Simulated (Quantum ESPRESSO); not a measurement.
BaF2 (Frankdicksonite): zone-centre phonons. Symmetry: Fm-3m, No. 225, cubic system. The conventional cell has a = 6.079 Å, b = 6.079 Å, c = 6.079 Å, α = 90.00°, β = 90.00°, γ = 90.00°. Nearest to Ba lie 8 F at 2.63 Å. Nearest to F lie 4 Ba at 2.63 Å. Farther neighbours and most contacts between anions are not listed. The calculation used DFT LDA, scalar-relativistic, plane waves, JTH PAW pseudopotentials in Quantum ESPRESSO 7.5, with cutoff 60 Ry, 8×8×8 k-mesh, fixed occupations, response threshold 1.00e-18, field response on, q point (0, 0, 0) in one of its runs. The space group after relaxation is Fm-3m. The volume per atom is 18.7 Å³. The gap on the k-mesh is 6.63 eV, the highest optical zone-centre mode (no LO-TO term) is 259.8 cm⁻¹ and the lowest optical zone-centre mode is 204.2 cm⁻¹. The highest mode moved by the LO-TO term is 351.1 cm⁻¹, the mean high-frequency dielectric constant is 2.44 and the largest Born charge in size (third of the trace) is 2.60 e. The mean static dielectric constant is 7.21. The imaginary optical modes at the zone centre (no q mesh in this session) are none. At the LDA level the optical modes of BaF2 (Frankdicksonite) at the zone centre (no LO-TO term) run from 204 to 260 cm⁻¹. The base run is for a cell under -0.48 GPa; after a relaxation such a stress comes from settings that changed since (cutoff, k mesh or smearing). These are harmonic frequencies at zero temperature: anharmonic shifts and linewidths and thermal expansion are left out. Spin-orbit coupling is left out, which can matter for the heavy elements here.

```xyz
3
Lattice="-3.0394 0.0000 3.0394 0.0000 3.0394 3.0394 -3.0394 3.0394 0.0000" Properties=species:S:1:pos:R:3 pbc="T T T"
Ba    0.0000    0.0000    0.0000
F    -4.5592    4.5592    4.5592
F    -1.5197    1.5197    1.5197
```

Measured cost of this study's runs, whether or not they are used above (LDA, BaF2, 3 atoms), on shared hosts:

| program | run | k-mesh | cutoff | hardware | runs | wall time |
| --- | --- | --- | --- | --- | --- | --- |
| Quantum ESPRESSO's pw.x | SCF | 6×6×6 | 60 Ry | 4 MPI ranks of Intel Xeon Platinum 8488C (Sapphire Rapids) | 1 | 11 s |
| Quantum ESPRESSO's pw.x | cell relaxation | 6×6×6 | 72 Ry | 4 MPI ranks of Intel Xeon Platinum 8488C (Sapphire Rapids) | 1 | 69 s |
| Quantum ESPRESSO's pw.x | SCF | 8×8×8 | 60 Ry | 4 MPI ranks of Intel Xeon Platinum 8488C (Sapphire Rapids) | 5 | 12 to 21 s each |
| Quantum ESPRESSO's ph.x | phonons by linear response | 8×8×8 | 60 Ry | 4 MPI ranks of Intel Xeon Platinum 8488C (Sapphire Rapids) | 5 | 2.8 to 3.6 min each |
| Quantum ESPRESSO's dynmat.x | zone-centre modes, IR and Raman | 8×8×8 | 60 Ry | 1 thread of Intel Xeon Platinum 8488C (Sapphire Rapids) | 2 | 0.77 to 0.78 s each |

Each time is that of one step. Some steps read the files of earlier runs, which need not all be listed here.

[Host names and launcher messages were left out of these logs when they were recorded.]

[Logs are printed without paths, hosts, clocks, repeated set-up lines and the standing remarks that a program may print on its own settings, such as how far it seeks lower states.]

[Hosts, paths, dates, database ids (printed as entryN), source tags and the programs' standing remarks are cut or masked in the printed files.]
